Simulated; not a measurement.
# Polarisability and absorbance of two-dimensional MgH2O2, part 2 of 2

Aim: how much light one layer of MgH2O2 absorbs, and at which energies.

DFT, PBE, plane-wave PAW, default files, scalar-relativistic, independent-particle optical response without local fields.

So far: Set-up; Relaxation.

### Step 3. Ground state and bands

The self-consistent density comes first; it also tells whether there is a gap, which decides the occupations and the need for a Drude term.

This step: DFT, PBE, plane-wave PAW, default files, scalar-relativistic, ground state.

The cell differs from the one that the last finished run ended in (c 31.754 → 19.000 Å).

Contents of input.yaml:

```yaml
crystal:
  lattice:
    - [3.1848076517, 0.0003461755, 0.0]
    - [1.5927036226, 2.7579512448, 0.0]
    - [0.0, 0.0, 19.0]
  atoms:
    - { symbol: Mg, position: [0.3333, 0.3333, 0.5] }
    - { symbol: O, position: [-1.84933e-05, -1.84933e-05, 0.5544476037] }
    - { symbol: O, position: [0.6666184933, 0.6666184933, 0.4455523963] }
    - { symbol: H, position: [0.999900605, 0.999900605, 0.6051787055] }
    - { symbol: H, position: [0.666699395, 0.666699395, 0.3948212945] }
kpoints:
  mp_grid: { grid: [10, 10, 1] }
  band_path:
    path:
      - [0.0, 0.0, 0.0]
      - [0.3332915, -0.3332915, 0.0]
      - [0.6667085, 0.3332915, 0.0]
      - [0.5, 0.5, 0.0]
      - [0.0, 0.0, 0.0]
    npoints: 15
scf:
  occupations: { method: fermi_dirac, width: 0.05 }
  n_extra_bands: 9
hamiltonian:
  xc: pbe
  pseudopotentials: { kind: paw }
output:
  forces: true
  stress: true
  populations: true
  write_bands: true
  write_density: true
  write_potential: true
  elf: true
  volumetric_format: npy
```

Command:

```console
dft run input.yaml --threads 4 --pin off --max-ram 8192MiB --backend cpu --events-out ev --progress --plain --runs-dir out
```

Numbers of over 12 decimals in the logs are rounded to 6 here.

The program printed:

```text
[...]
Crystal: 5 atoms, lattice volume = 166.877 Å³
Basis set: ecut = 420 eV, 3267 PW (Γ), exchange–correlation on 48×48×256 points (8 copies of the dense FFT grid, shifted against one another)
Bands: 21, of which v1, the nominal top of the filled ones, is band 12 counted from 1 (11 counted from 0)
Symmetry: 4 space group operations
[...]
k-points: 31 of 100
[...]
SCF iter   1: F=—  HF=-3094.014987 eV  |F-HF|=—  |Δ(HF+E_count)|=         —  Δρ=8.83e-4  dr2=3.78e-3  ethr=1.77e-3  ⟨swp⟩=6.1  Hψ=3528  notcnv=0  defer=11
[...]
SCF iter   6: F=-3094.014695 eV  HF=-3094.014695 eV  |F-HF|=1.38e-8  |Δ(HF+E_count)|=   1.18e-6  Δρ=3.08e-6  dr2=1.09e-8  ethr=4.17e-10  ⟨swp⟩=15.2  Hψ=5191  notcnv=0
SCF 1 converged in 6 iterations: F = -3094.014695 eV  dr2 = 1.09e-8
[...]
NSCF: frozen V_eff on 61 k-points
SCF converged after 6 iterations
Free energy (F): -3094.014695 eV
[...]
Internal energy: -3094.014695 eV  (E = F + TS)
E sigma→0 (E₀):  -3094.014695 eV
Fermi energy:    -0.995896 eV
[...]
--- Forces (eV/Å), atoms counted from 1 ---
  atom   1  Mg     0.00000000    -0.00000000    -0.00000000
  atom   2  O     -0.00009420    -0.00005439     0.00108831
  atom   3  O      0.00009420     0.00005439    -0.00108831
  atom   4  H      0.00017686     0.00010211    -0.00060816
  atom   5  H     -0.00017686    -0.00010211     0.00060816
  max |Σ_I F_I| component: 1.36e-20 eV/Å
--- Stress (GPa, compression-positive) ---
        0.006927      -0.002715       0.000497
       -0.002715       0.010062       0.000287
        0.000497       0.000287       0.001283
  P = ⅓ Tr σ = 0.0061 GPa (0.061 kbar)
--- Band table (eV; the first three rows and the last of 31) ---
  k-point 0: bands = [... 8 lower, -3.2667, -3.2659, -2.7233, -2.7224, 0.6364, 1.0530, 2.0407, 2.9395, ... 5 higher]
  k-point 1: bands = [... 8 lower, -3.4689, -3.3185, -3.0057, -2.7518, 0.8937, 1.2297, 2.2497, 3.1323, ... 5 higher]
  k-point 2: bands = [... 8 lower, -3.9860, -3.5796, -3.4478, -2.8300, 1.5490, 1.7518, 2.8587, 3.7009, ... 5 higher]
  k-point 30: bands = [... 8 lower, -5.1878, -4.5536, -3.7523, -3.0396, 4.6878, 5.0338, 5.7293, 5.8068, ... 5 higher]
--- Löwdin populations: 5 sites ---
  site symbol       q [e]
     0     Mg      8.4166
     1      O      7.0586
     2      O      7.0586
     3      H      0.6223
     4      H      0.6223
  spilling = 0.009233 (of n_electrons = 24.000000)
```

Elapsed: 2.1 s, on 4 threads of Arm Neoverse V2, shared host; peak memory 0.47 GiB.

Reading the cycles: dr2 is the Hartree energy of the density residual (eV), the measure of convergence; HF is the Harris–Foulkes estimate of the energy, which meets the free energy F at convergence.

Numbers from this step:

* free energy: -3094.0147 eV
* Fermi energy: -0.9959 eV
* gap by band count: 3.359 eV
* electrons: 24
* symmetry operations: 4
* gap on the k-mesh: 3.359 eV
* gap on the path: 3.359 eV
* least direct gap on the path: 3.359 eV

There is a gap, 3.36 eV on the path, so no carriers' term is needed.

Electronic bands along the path, in eV, zero at the Fermi level; v1 is the highest filled band, c1 the lowest empty one:

| point | v4 | v3 | v2 | v1 | c1 | c2 | c3 | c4 |
| --- | --- | --- | --- | --- | --- | --- | --- | --- |
| Γ | -2.27 | -2.27 | -1.73 | -1.73 | 1.63 | 2.05 | 3.04 | 3.94 |
| 0.47 of the way | -3.23 | -3.15 | -2.48 | -2.04 | 3.19 | 3.31 | 4.50 | 5.31 |
| X | -4.13 | -3.24 | -3.24 | -2.90 | 6.90 | 6.91 | 8.07 | 8.19 |
| 0.47 of the way | -4.19 | -3.56 | -2.76 | -2.05 | 5.69 | 6.04 | 6.73 | 6.81 |
| A1 | -4.13 | -3.24 | -3.24 | -2.90 | 6.90 | 6.91 | 8.07 | 8.19 |
| 0.47 of the way | -4.15 | -3.42 | -3.07 | -2.45 | 6.16 | 6.37 | 7.15 | 7.22 |
| Y | -4.19 | -3.56 | -2.76 | -2.04 | 5.68 | 6.03 | 6.72 | 6.80 |
| 0.53 of the way | -3.20 | -2.77 | -2.50 | -1.87 | 2.83 | 3.00 | 4.14 | 4.97 |
| Γ | -2.27 | -2.27 | -1.73 | -1.73 | 1.63 | 2.05 | 3.04 | 3.94 |

ELF in the ca plane at fractional y = 0.667, with atoms of O and H within 0.2 Å of it. It is the smooth field of the valence electrons, not physical close to the nuclei.

Values, 5 rows by 16 columns, each cell a mean:
```
0.00 0.00 0.00 0.00 0.00 0.21 0.64 0.70 0.15 0.12 0.01 0.00 0.00 0.00 0.00 0.00
0.00 0.00 0.00 0.00 0.00 0.43 0.88 0.62 0.10 0.02 0.00 0.00 0.00 0.00 0.00 0.00
0.00 0.00 0.00 0.00 0.00 0.22 0.64 0.70 0.14 0.11 0.01 0.00 0.00 0.00 0.00 0.00
0.00 0.00 0.00 0.00 0.00 0.02 0.14 0.20 0.34 0.40 0.08 0.00 0.00 0.00 0.00 0.00
0.00 0.00 0.00 0.00 0.00 0.01 0.12 0.18 0.35 0.41 0.08 0.00 0.00 0.00 0.00 0.00
```
Atoms in or near the plane, at fractional coordinates: O at (0.45, 0.67), H at (0.39, 0.67).

Valence density in the ca plane at fractional y = 0.667, with atoms of O and H within 0.2 Å of it. It is the smooth field of the valence electrons, not physical close to the nuclei.

Ten steps, logarithmic in the rise over the least value, from '0' (0.0 e/Å³) to '9' (6.3 e/Å³), each cell a mean:
```
00000000000000001245532222100000000000000000
00000000000000002579852111000000000000000000
00000000000000013689962100000000000000000000
00000000000000002468852111000000000000000000
00000000000000001235532222100000000000000000
00000000000000000012222343210000000000000000
00000000000000000011122443210000000000000000
00000000000000000122222333210000000000000000
```
Atoms in or near the plane, at fractional coordinates: O at (0.45, 0.67), H at (0.39, 0.67).

### Step 4. Spectrum

With the density converged, the vertical transitions are summed over the zone.

This step: DFT, PBE, plane-wave PAW, default files, scalar-relativistic, independent-particle optical response without local fields.

input.yaml, the sections that differ from step 3:

```yaml
kpoints:
  mp_grid: { grid: [10, 10, 1] }
scf:
  occupations: { method: fixed }
output:
  optics:
    e_range: [0, 20]
    de: 0.05
    sigma: 0.1
    nscf_kmesh: { grid: [14, 14, 1] }
    bands: { spectra_wanted_up_to: 20 }
# crystal, hamiltonian: as in step 3
```

The program printed:

```text
[...]
Crystal: 5 atoms, lattice volume = 166.877 Å³
Basis set: ecut = 420 eV, 3267 PW (Γ)
Bands: 17, of which v1, the nominal top of the filled ones, is band 12 counted from 1 (11 counted from 0)
Symmetry: 4 space group operations
[...]
k-points: 31 of 100
[...]
SCF iter   1: F=—  HF=-3094.015032 eV  |F-HF|=—  |Δ(HF+E_count)|=         —  Δρ=9.01e-4  dr2=3.79e-3  ethr=1.77e-3  ⟨swp⟩=4.6  Hψ=2279  notcnv=0  defer=92
[...]
SCF iter   9: F=-3094.014681 eV  HF=-3094.014681 eV  |F-HF|=0.00e0  |Δ(HF+E_count)|=  5.41e-11  Δρ=2.48e-8  dr2=5.00e-13  ethr=1.00e-12  ⟨swp⟩=10.5  Hψ=2464  notcnv=0
SCF 1 converged in 9 iterations: F = -3094.014681 eV  dr2 = 5.00e-13
[...]
output.optics: what the bands over the 64 summed would add to eps1, eps2 and the energy-loss function is held between a lower and an upper bound (7 Lanczos steps). eps1, eps2 and their loss function (loss_summed_bands) are given on every row as the summed bands alone make them. Along an axis, on a row where the two bounds hold the loss function to about 1 % of the greater of itself and 0.5 % of |1/eps|, its cell (loss_completed) is given, with the completed eps1 and eps2 that it is formed of (a cell that is left empty reads nan in the table and null in the record). The two bounds hold it so along every axis on all 401 rows up to 20.000 eV. [rest of the remark cut]
SCF converged after 9 iterations
Free energy (F): -3094.014681 eV
[...]
Internal energy: -3094.014681 eV  (E = F + TS)
E sigma→0 (E₀):  -3094.014681 eV
Fermi energy:    -2.722438 eV
[...]
--- Band table (eV; the first three rows and the last of 31) ---
  k-point 0: bands = [... 8 lower, -3.2667, -3.2659, -2.7233, -2.7224, 0.6375, 1.0546, 2.0390, 2.9395, ... 1 higher]
  k-point 1: bands = [... 8 lower, -3.4689, -3.3185, -3.0057, -2.7518, 0.8949, 1.2313, 2.2479, 3.1323, ... 1 higher]
  k-point 2: bands = [... 8 lower, -3.9860, -3.5796, -3.4478, -2.8300, 1.5503, 1.7534, 2.8569, 3.7010, ... 1 higher]
  k-point 30: bands = [... 8 lower, -5.1879, -4.5536, -3.7523, -3.0396, 4.6892, 5.0353, 5.7300, 5.8072, ... 1 higher]
```

Elapsed: 17 s, on 4 threads; peak memory 1.1 GiB; 65 s of CPU time.

Read-outs, printed or worked out from the files:

| Property | Result |
| --- | --- |
| static polarisability along x | 0.6335 Å |
| onset (0.5 % absorbance, or the direct gap if higher) | 3.360 eV |
| strongest absorbance peak | 12.19 eV |
| peak absorbance | 13.23 % |
| least direct gap on the mesh | 3.360 eV |
| bands summed | 64 |
| spectra valid up to | 26.27 eV |
| program's estimate of the k-sum error in Im epsilon | 0.16 % |
| electrons in the f-sum | 10.37 |

The absorbance of the free sheet, E ∥ x or y has structure finer than the step of the table below, so its rows give means over 1 eV, whole bins alone (the curve runs from 0 to 20 eV). Peaks (eV: height): 12.2: 13.2, 12.7: 11.1, 13.7: 10.0, 14.7: 7.33, 17.8: 8.41.

Table of absorbance of the free sheet, E ∥ x or y by photon energy; means over each step:

```csv
photon energy (eV),"absorbance of the free sheet, E ∥ x or y (%)"
2,0
3,0.145
4,0.732
5,0.694
6,0.741
7,1.27
8,1.24
9,2.73
10,3.18
11,4.67
12,8.76
13,8.38
14,6.28
15,5.98
16,5.55
17,4.06
18,6.92
19,5.58
```

The Im polarisability per area, E ∥ x or y has structure finer than the step of the table below, so its rows give means over 0.5 eV, whole bins alone (the curve runs from 0 to 20 eV). Peaks (eV: height): 3.50: 0.438, 12.20: 1.97, 12.70: 1.55, 13.65: 1.29, 14.70: 0.846, 17.80: 0.812.

Table of Im polarisability per area, E ∥ x or y by photon energy; means over each step:

```csv
photon energy (eV),"Im polarisability per area, E ∥ x or y (Å)"
2.5,0
3.0,0.00217
3.5,0.326
4.0,0.268
4.5,0.243
5.0,0.232
5.5,0.173
6.0,0.150
6.5,0.323
7.0,0.285
7.5,0.264
8.0,0.212
8.5,0.413
9.0,0.489
9.5,0.452
10.0,0.488
10.5,0.644
11.0,0.692
11.5,0.781
12.0,1.41
12.5,1.43
13.0,1.16
13.5,0.927
14.0,0.610
14.5,0.735
15.0,0.647
15.5,0.600
16.0,0.612
16.5,0.457
17.0,0.359
17.5,0.542
18.0,0.681
18.5,0.558
19.0,0.501
19.5,0.409
```

Table of Re polarisability per area, E ∥ x or y by photon energy:

| photon energy (eV) | Re polarisability per area, E ∥ x or y (Å) |
| --- | --- |
| 0.0 | 0.634 |
| 0.5 | 0.636 |
| 1.0 | 0.643 |
| 1.5 | 0.657 |
| 2.0 | 0.680 |
| 2.5 | 0.720 |
| 3.0 | 0.811 |
| 3.5 | 0.850 |
| 4.0 | 0.626 |
| 4.5 | 0.621 |
| 5.0 | 0.591 |
| 5.5 | 0.608 |
| 6.0 | 0.693 |
| 6.5 | 0.700 |
| 7.0 | 0.634 |
| 7.5 | 0.669 |
| 8.0 | 0.701 |
| 8.5 | 0.960 |
| 9.0 | 0.690 |
| 9.5 | 0.715 |
| 10.0 | 0.887 |
| 10.5 | 0.783 |
| 11.0 | 0.767 |
| 11.5 | 0.841 |
| 12.0 | 1.20 |
| 12.5 | 0.238 |
| 13.0 | -0.209 |
| 13.5 | 0.188 |
| 14.0 | -0.0519 |
| 14.5 | -0.00467 |
| 15.0 | -0.184 |
| 15.5 | -0.103 |
| 16.0 | -0.153 |
| 16.5 | -0.195 |
| 17.0 | -0.0538 |
| 17.5 | 0.192 |
| 18.0 | -0.217 |
| 18.5 | -0.221 |
| 19.0 | -0.301 |
| 19.5 | -0.267 |
| 20.0 | -0.280 |

### Step 5. Static response with local fields

A static field by perturbation theory: the induced potential is included, and the Born charges come with it.

This step: DFT, PBE, plane-wave PAW, default files, scalar-relativistic, static field response by perturbation theory with local fields.

input.yaml, the sections that differ from step 4:

```yaml
crystal:
  lattice:
    - [3.1848076517, 0.0003461755, 0.0]
    - [1.5927036226, 2.7579512448, 0.0]
    - [0.0, 0.0, 19.0]
  atoms:
    - { symbol: Mg, position: [0.3333, 0.3333, 0.5] }
    - { symbol: O, position: [-1.84933e-05, -1.84933e-05, 0.5544476037] }
    - { symbol: O, position: [0.6666184933, 0.6666184933, 0.4455523963] }
    - { symbol: H, position: [0.999900605, 0.999900605, 0.6051787055] }
    - { symbol: H, position: [0.666699395, 0.666699395, 0.3948212945] }
  periodic: [true, true, false]
dielectric: {}
# kpoints, scf, hamiltonian: as in step 4
# output: removed
```

The program printed:

```text
[...]
Warning: crystal.symmetry: narrowed to the stabiliser of the run's FFT grids — unitary ops 4 → 2. A dielectric: run reduces its k-points by its symmetry operations and, unless it solves one direction alone, fills in the field directions that it does not solve by them, which is exact only for operations that map its FFT grids onto themselves: under any other, a row that it fills in would bear another direction's share of the grids' error, or an atom's Born charges a like atom's. Excluded: 2 operations. The run can therefore solve more perturbations, solve them on more k-points, or both, and cost more. [rest of the remark cut]
[...]
Crystal: 5 atoms, lattice volume = 279.243 Å³
Basis set: ecut = 420 eV, 5519 PW (Γ), exchange–correlation on 48×48×432 points (8 copies of the dense FFT grid, shifted against one another)
Bands: 17, of which v1, the nominal top of the filled ones, is band 12 counted from 1 (11 counted from 0)
Symmetry: 4 space group operations
k-points: 52 of 100 (irreducible under 1 space group operation, time reversal used)
[...]
SCF iter   1: F=—  HF=-3094.014909 eV  |F-HF|=—  |Δ(HF+E_count)|=         —  Δρ=7.19e-4  dr2=3.82e-3  ethr=1.77e-3  ⟨swp⟩=4.9  Hψ=3786  notcnv=0  defer=149
[...]
SCF iter   9: F=-3094.014795 eV  HF=-3094.014795 eV  |F-HF|=6.32e-11  |Δ(HF+E_count)|=  3.22e-10  Δρ=5.06e-8  dr2=3.42e-12  ethr=1.00e-12  ⟨swp⟩=13.1  Hψ=4466  notcnv=0
SCF 1 converged in 9 iterations: F = -3094.014795 eV  dr2 = 3.42e-12
[...]
DFPT response loops at Γ: preconditioner auto → none (the input reference at scf.mixing.eps_inf says where Resta's filter doesn't serve); β = 0.50; Broyden in place of MSR1
SCF converged after 9 iterations
Free energy (F): -3094.014795 eV
[...]
Internal energy: -3094.014795 eV  (E = F + TS)
E sigma→0 (E₀):  -3094.014795 eV
Fermi energy:    -4.572080 eV
[...]
--- Band table (eV; the first three rows and the last of 52) ---
  k-point 0: bands = [... 8 lower, -5.1163, -5.1155, -4.5729, -4.5721, -1.2100 (-1.2100°), -0.8056 (-0.8056°), 0.2283, 0.2843, ... 1 higher]
  k-point 1: bands = [... 8 lower, -5.3185, -5.1680, -4.8552, -4.6013, -0.9521 (-0.9521°), -0.6283 (-0.6283°), 0.4326, 0.4800, ... 1 higher]
  k-point 2: bands = [... 8 lower, -5.8356, -5.4291, -5.2973, -4.6795, -0.2962 (-0.2962°), -0.1044 (-0.1045°), 1.0350, 1.0658, ... 1 higher]
  k-point 51: bands = [... 8 lower, -7.0374, -6.4032, -5.6018, -4.8892, 2.8386, 3.1840 (3.1841°), 3.8832 (3.8832°), 3.9566, ... 1 higher]
  ° read free of the cell's end (the report's vacuum.weakly_bound_levels)
--- Dielectric response (ions clamped): 2 representative field directions + reference, on 52 of 100 k-points (Σ response iterations 14) ---
  ε∞ (high-frequency dielectric tensor):
        1.244216     0.000008     0.000001
        0.000008     1.244207     0.000001
        0.000001     0.000001     1.103873
  α∞ (the layer's polarisability for a field applied outside it; Å, Gaussian; ε∞ is over the cell's 31.794 Å):
        0.617881     0.000021     0.000003
        0.000021     0.617857     0.000002
        0.000003     0.000002     0.262804
  Born effective charges Z* (e; rows j = field, columns β = displacement):
    site 0:
         2.07479    0.00012   -0.00006
         0.00012    2.07466   -0.00003
         0.00001    0.00000    0.71615
    site 1:
        -1.38729   -0.00004   -0.00013
        -0.00004   -1.38724   -0.00008
        -0.00009   -0.00005   -0.38549
    site 2:
        -1.38729   -0.00004   -0.00013
        -0.00004   -1.38724   -0.00008
        -0.00009   -0.00005   -0.38549
    site 3:
         0.34989   -0.00002    0.00016
        -0.00002    0.34992    0.00009
         0.00008    0.00005    0.02742
    site 4:
         0.34989   -0.00002    0.00016
        -0.00002    0.34992    0.00009
         0.00008    0.00005    0.02742
  Z* charge neutrality: 2.245e-5 e pre-enforcement
  k-mesh period / interband length: 31.8 Å / 1.16 Å = 27.45 at k = (0.0000, 0.0000, 0.0000), direct gap 3.362 eV — 14 or more, which is no proof of convergence; an axis of the mesh has one division: compare the results on two meshes, or along an axis of vacuum in a longer cell
```

The job ended after 18 s (4 threads; peak memory 1.1 GiB; 69 s of CPU time).

Read-outs, printed or worked out from the files:

- static polarisability along x: 0.6179 Å

Polarisability per area with local fields (Å):

```
0.6179 0.0000 0.0000
0.0000 0.6179 0.0000
0.0000 0.0000 0.2628
```

Diagonal elements. Born, by row:

```
atom  Z*xx (e)  Z*yy (e)  Z*zz (e)
 Mg1     2.075     2.075     0.716
  O2    -1.387    -1.387    -0.385
  O3    -1.387    -1.387    -0.385
  H4      0.35      0.35     0.027
  H5      0.35      0.35     0.027
```

The principal values of the polarisability per area with local fields are 0.2628, 0.6179 and 0.6179 Å.

### Step 6. Summary of results

```yaml
gap_on_the_path: 3.36 eV
least_direct_gap_on_the_path: 3.36 eV
static_polarisability_along_x: 0.633 Å
onset_0p5_absorbance_or_the_direct_gap_if_higher: 3.36 eV
strongest_absorbance_peak: 12.2 eV
peak_absorbance: 13.2 %
static_polarisability_along_x_static_response_with_local_fields: 0.618 Å
```

**Reading.** At this level (PBE, independent particles) the MgH2O2 sheet has a static in-plane polarisability of 0.63 Å (0.62 Å with local fields) and absorbs 0.0 % of green light at normal incidence. The gap on the path is direct, 3.36 eV. In the base run the highest peak of the absorbance is 13.2 % of normally incident light, at 12.19 eV (E ∥ x, up to 20 eV). With local fields and the functional's kernel the static response is 0.618 against 0.633 for independent particles (-2 %). In the base spectrum excitons and phonon-assisted transitions are missing, and so are local fields; PBE gaps are as a rule too small, which pulls the onset down and the polarisability up. In the base run ε includes the program's bounded estimate of what the bands above those summed add. In the base run the cell is 19.0 Å high, and the in-plane polarisability is (ε − 1) times that height over 4π; a run in another cell uses its own height.

[Logs are printed without paths, hosts, clocks, repeated set-up lines and the standing remarks that a program may print on its own settings, such as how far it seeks lower states.]

[Hosts, paths, dates, database ids (printed as entryN), source tags and the programs' standing remarks are cut or masked in the printed files.]
